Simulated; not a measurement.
Computed results, one entry a study.

### NaZnH3 (model structure): optical spectrum from first principles

The structure is cubic, space group Pm-3m (No. 221). Conventional cell: a = 3.684 Å, b = 3.684 Å, c = 3.684 Å, α = 90.00°, β = 90.00°, γ = 90.00°. Zn has 6 H at 1.84 Å nearest. Na has 12 H at 2.61 Å nearest. Nearest to H lie 2 Zn at 1.84 Å. All K replaced by Na and Mg replaced by Zn in the Pm-3m structure of KMgH3. Farther neighbours are not listed.

```yaml
method: DFT, PBE, plane-wave PAW, default files, scalar-relativistic, independent-particle optical response without local fields (and 1 further level or step)
program: unnamed code
settings_of_one_run: response mesh 9×9×9, line width 0.1 eV, carrier damping 0.05 eV, cutoff 420 eV, Fermi-Dirac occupations, smearing width 0.1 eV, geometry relaxed
cost: 2 runs, 42 s in all on 2 threads of Arm Neoverse V1, shared host (the runs of this entry)
notes: The structure was built from a prototype and need not be the compound’s stable phase. The program’s warnings: optics on partly filled bands. The Fermi-Dirac width of 0.1 eV acts as an electron temperature of 1200 K in the carriers’ term. In the base run ε includes the program’s bounded estimate of what the bands above those summed add.
gap_on_the_path: 0 eV
main_peak_of_the_optical_conductivity_above_1_ev_first_axis: 3.96 eV
drude_plasma_energy_first_axis: 2.86 eV
centre_of_weight_of_the_strongest_loss_peak_in_the_window_first_axis: 1.15 eV
```

At this level (PBE, independent particles) NaZnH3 is a metal with a Drude plasma energy of 2.9 eV; it reflects 17 % at 550 nm. Along x the bare Drude plasma energy is 2.9 eV; Re ε first rises through zero at 1.15 eV, far lower, because interband transitions screen the carriers.

[Logs are printed without paths, hosts, clocks, repeated set-up lines and the standing remarks that a program may print on its own settings, such as how far it seeks lower states.]

[Hosts, paths, dates, database ids (printed as entryN), source tags and the programs' standing remarks are cut or masked in the printed files.]
